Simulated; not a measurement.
# MnHO2: which magnetic order is lowest, part 2 of 2

Does MnHO2 prefer parallel or opposed moments?

Plane-wave spin-polarised DFT; first run at LDA with U = 4 eV on Mn d; each input names its own settings.

So far, largest site moment (μB): step 2 (start 1: ferro +) 3.33; step 3 (run 2 (antiferro q=(0,1/2,0) +−)) 3.29; step 4 (run 3 (antiferro q=(0,0,1/2) +−)) 3.32; step 5 (order 4, typed as antiferro q=(1/2,1/2,0) +−) 3.30.

## 6. Start 5: antiferro q=(0,1/2,1/2) +−

Level of this step: LDA with U = 4 eV on Mn d; plane-wave spin-polarised DFT, collinear, default PAW files, self-consistent single point.

The shells start from the occupation matrices of the lowest run so far, in the hope that the orders share one orbital state.

The cell is doubled to 8 atoms to hold this order.

This run holds the same structure in another cell (a 6.354 → 3.177 Å, b 5.659 → 6.354 Å, c 4.752 → 4.957 Å, α 107.5 → 67.4°, β 105.6 → 83.2°, γ 27.0 → 54.1°).

Input file input.yaml:

```yaml
crystal:
  lattice:
    - [2.8296732165, -1.4440645244, 0.0]
    - [5.659346433, 2.8881290488, 0.0]
    - [1.3984178771, 1.4440645244, 4.5313554163]
  atoms:
    - { symbol: Mn, position: [0.97790659, 0.47956609, 0.01877441], spin: 4.5 }
    - { symbol: Mn, position: [0.97790659, 0.97956609, 0.01877441], spin: -4.5 }
    - { symbol: H, position: [0.48433956, 0.964809375, 0.55472081] }
    - { symbol: H, position: [0.48433956, 0.464809375, 0.55472081] }
    - { symbol: O, position: [0.55517488, 0.88635198, 0.78247092] }
    - { symbol: O, position: [0.55517488, 0.38635198, 0.78247092] }
    - { symbol: O, position: [0.38962752, 0.08040357, 0.22882038] }
    - { symbol: O, position: [0.38962752, 0.58040357, 0.22882038] }
magnetization:
  spin_polarized: true
kpoints:
  mp_grid: { grid: [9, 5, 5] }
hamiltonian:
  xc: lda
  hubbard:
    occupation_matrices:
      a0_more:
        matrix:
          - [0.9963, 0.0012, 0.001, -0.0016, 0.0007]
          - [0.0012, 0.9874, -0.0048, 0.0057, -0.0038]
          - [0.001, -0.0048, 0.6682, 0.0025, -0.2443]
          - [-0.0016, 0.0057, 0.0025, 0.9925, 0.0019]
          - [0.0007, -0.0038, -0.2443, 0.0019, 0.8147]
      a0_less:
        matrix:
          - [0.064, 0.0108, 0.0017, 0.0054, -0.0003]
          - [0.0108, 0.1115, -0.0027, -0.0299, -0.0003]
          - [0.0017, -0.0027, 0.1949, -0.0008, 0.09]
          - [0.0054, -0.0299, -0.0008, 0.1158, 0.0015]
          - [-0.0003, -0.0003, 0.09, 0.0015, 0.1339]
    sites:
      - { site: 0, l: d, u_eff: 4.0, starting_ns: [{ spin: up, occupation_matrix: a0_more }, { spin: down, occupation_matrix: a0_less }] }
      - { site: 1, l: d, u_eff: 4.0, starting_ns: [{ spin: up, occupation_matrix: a0_less }, { spin: down, occupation_matrix: a0_more }] }
scf:
  occupations: { method: fermi_dirac, width: 0.1 }
  lower_state_search: "off"
checkpoint:
  write: ground.run
  compress: false
  write_wavefunctions: false
  write_every: 100000
```

Launch:

```bash
$ dft run input.yaml --threads 2 --pin off --max-ram 5120MiB --backend cpu --events-out ev --progress --plain --runs-dir out
```

Numbers of over 12 decimals in the logs are rounded to 6 here.

Log:

```text
[...]
Crystal: 8 atoms, lattice volume = 74.065 Å³
Basis set: ecut = 420 eV, 1457 PW (Γ)
Bands: 41, of which v1, the nominal top of the filled ones, is band 28 counted from 1 (27 counted from 0)
Symmetry: 1 space group operations
[...]
k-points: 113 of 225 (time reversal used)
[...]
Starting moments: Σ|m| = 9 μB on 2 of 8 sites
[...]
Free energy (F): -9932.026669 eV
[...]
Internal energy: -9932.026475 eV  (E = F + TS)
E sigma→0 (E₀):  -9932.026572 eV
Entropy (-TS):   -0.000193 eV (-0.024 meV/atom)
Fermi energy:    7.827972 eV
[...]
--- Specified on-site occupations, and those of the state reported ---
  electrons in the specified blocks: 10.1584 specified, 10.1582 found
[...]
Occupation matrices written to <dir>
[key lines of the parts left out:]
SCF converged after 15 iterations
Magnetization: 0.0000 μB (28.0000 up, 28.0000 down)
```

Wall time 43 s (2 threads of Arm Neoverse V2, shared host); peak memory 0.8 GiB; 86 s of CPU time.

The run ends antiferromagnetic, with moments up to 3.29 μB, 7.15 meV an atom below the first run in free energy.

## 7. Start 6: ferro +

The same order again, its shells started from the orbital state of the lowest run.

Input file input.yaml:

```yaml
crystal:
  lattice:
    - [2.8296732165, -1.4440645244, 0.0]
    - [2.8296732165, 1.4440645244, 0.0]
    - [-1.4312553394, 0.0, 4.5313554163]
  atoms:
    - { symbol: Mn, position: [0.97790659, 0.97790659, 0.01877441], spin: 4.5 }
    - { symbol: H, position: [0.48433956, 0.48433956, 0.55472081] }
    - { symbol: O, position: [0.55517488, 0.55517488, 0.78247092] }
    - { symbol: O, position: [0.38962752, 0.38962752, 0.22882038] }
magnetization:
  spin_polarized: true
kpoints:
  mp_grid: { grid: [10, 10, 6] }
hamiltonian:
  xc: lda
  hubbard:
    occupation_matrices:
      a0_more:
        matrix:
          - [0.9963, 0.0012, 0.001, -0.0016, 0.0007]
          - [0.0012, 0.9874, -0.0048, 0.0057, -0.0038]
          - [0.001, -0.0048, 0.6682, 0.0025, -0.2443]
          - [-0.0016, 0.0057, 0.0025, 0.9925, 0.0019]
          - [0.0007, -0.0038, -0.2443, 0.0019, 0.8147]
      a0_less:
        matrix:
          - [0.064, 0.0108, 0.0017, 0.0054, -0.0003]
          - [0.0108, 0.1115, -0.0027, -0.0299, -0.0003]
          - [0.0017, -0.0027, 0.1949, -0.0008, 0.09]
          - [0.0054, -0.0299, -0.0008, 0.1158, 0.0015]
          - [-0.0003, -0.0003, 0.09, 0.0015, 0.1339]
    sites:
      - { site: 0, l: d, u_eff: 4.0, starting_ns: [{ spin: up, occupation_matrix: a0_more }, { spin: down, occupation_matrix: a0_less }] }
scf:
  occupations: { method: fermi_dirac, width: 0.1 }
  lower_state_search: "off"
checkpoint:
  write: ground.run
  compress: false
  write_wavefunctions: false
  write_every: 100000
```

Log:

```text
[...]
Crystal: 4 atoms, lattice volume = 37.032 Å³
Basis set: ecut = 420 eV, 735 PW (Γ)
Bands: 21, of which v1, the nominal top of the filled ones, is band 14 counted from 1 (13 counted from 0)
Symmetry: 1 space group operations
k-points: 304 of 600 (time reversal used)
[...]
Starting moments: Σ|m| = 4.5 μB on 1 of 4 sites
[...]
Free energy (F): -4965.984732 eV
[...]
Internal energy: -4965.983766 eV  (E = F + TS)
E sigma→0 (E₀):  -4965.984249 eV
Entropy (-TS):   -0.000967 eV (-0.242 meV/atom)
Fermi energy:    7.994099 eV
[...]
--- Specified on-site occupations, and those of the state reported ---
  electrons in the specified blocks: 5.0792 specified, 5.0664 found
[...]
Occupation matrices written to <dir>
[key lines of the parts left out:]
SCF converged after 15 iterations
Magnetization: 4.0000 μB (16.0000 up, 12.0000 down)
```

Wall time 33 s (2 threads); peak memory 0.72 GiB.

The run ends ferromagnetic, with moments up to 3.33 μB.

It ends on the same state as the earlier run of this order.

## 8. The states side by side

Lowest of the starts tried; no proof of the ground state. Ranking, by row:

| typed order | final state | order kept | energy over the lowest (meV an atom) | energy (meV a magnetic atom) | largest moment (μB) | net moment (μB a cell) | atoms |
| --- | --- | --- | --- | --- | --- | --- | --- |
| antiferro q=(0,1/2,0) +- | antiferromagnetic | yes | 0 | 0 | 3.29 | 0 | 8 |
| antiferro q=(0,1/2,1/2) +- | antiferromagnetic | yes | 0.192 | 0.767 | 3.29 | 0 | 8 |
| antiferro q=(1/2,1/2,0) +- | antiferromagnetic | yes | 5.763 | 23.05 | 3.297 | 0 | 8 |
| ferro + | ferromagnetic | yes | 7.342 | 29.37 | 3.33 | 4 | 4 |
| antiferro q=(0,0,1/2) +- | antiferromagnetic | yes | 8.554 | 34.22 | 3.321 | 0 | 8 |

## 9. Against a Heisenberg model

Couplings from a run on the lowest state (constrained moments), the nearest shells, then any above a tenth of the largest J:

| pair | distance (Å) | mean J (meV) | range within the shell (meV) |
| --- | --- | --- | --- |
| Mn–Mn | 2.89 | -6.65 | 0 |
| Mn–Mn | 3.18 | -1.13 | 0.45 |
| Mn–Mn | 4.75 | 0.367 | 0 |
| Mn–Mn | 4.96 | 0.279 | 0.017 |
| Mn–Mn | 5.17 | -0.0307 | 0.013 |
| Mn–Mn | 5.56 | 0.0861 | 0.020 |
| Mn–Mn | 5.66 | -0.0446 | 0 |
| Mn–Mn | 5.78 | -0.170 | 0 |

With E = −Σ J e·e over ordered pairs, summed pair by pair out to 11.74 Å, the orders cost (meV a magnetic atom):

| typed order | self-consistent | from the couplings |
| --- | --- | --- |
| antiferro q=(0,1/2,0) +- | 0.0 | 0.0 |
| antiferro q=(0,1/2,1/2) +- | 0.8 | 0.8 |
| antiferro q=(1/2,1/2,0) +- | 23.1 | 23.4 |
| ferro + | 29.4 | 30.5 |
| antiferro q=(0,0,1/2) +- | 34.2 | 34.7 |

## 10. Summary of results

| Item | Value |
| --- | --- |
| lowest state found | antiferromagnetic (typed antiferro q=(0,1/2,0) +−) |
| largest site moment in that state | 3.29 μB |
| net moment a cell in that state | 0 μB |
| next state | antiferromagnetic, 0.767 meV a magnetic atom higher |

Of the runs that finished, the antiferromagnetic state from the start «antiferro q=(0,1/2,0) +−» lies lowest, with moments up to 3.29 μB, 0.77 meV a magnetic atom below the next, another antiferromagnetic state. The two lowest states lie so close that the mesh, the functional or spin–orbit coupling could swap them. The moments on Mn change by no more than 2 % between the orders, so they keep their size. The couplings rank the orders as the self-consistent runs do; the largest miss is 1.15 meV, on an order at 29.4 meV.

**Limits.** The k meshes of the cells are not all equivalent, which blurs small differences. Only 5 distinct end states were reached, which is no proof of the ground state: further patterns and wavevectors are not in the ranking. The cell is a computed entry of a database, at its computed volume; whether it is the phase that this substance takes at low temperature was not checked, so the results belong to this structure alone. The program's own search for lower states was off in the run that this rests on.

[Logs and program files are shortened in this print: banners, set-up blocks, solver, clock and traceback lines can be left out without a mark of their own.]

[Logs are printed without paths, hosts, clocks, repeated set-up lines and the standing remarks that a program may print on its own settings, such as how far it seeks lower states.]

[Hosts, paths, dates, database ids (printed as entryN), source tags and the programs' standing remarks are cut or masked in the printed files.]

[Where a cell is said to come from a database of computed structures, the database is the Materials Project.]
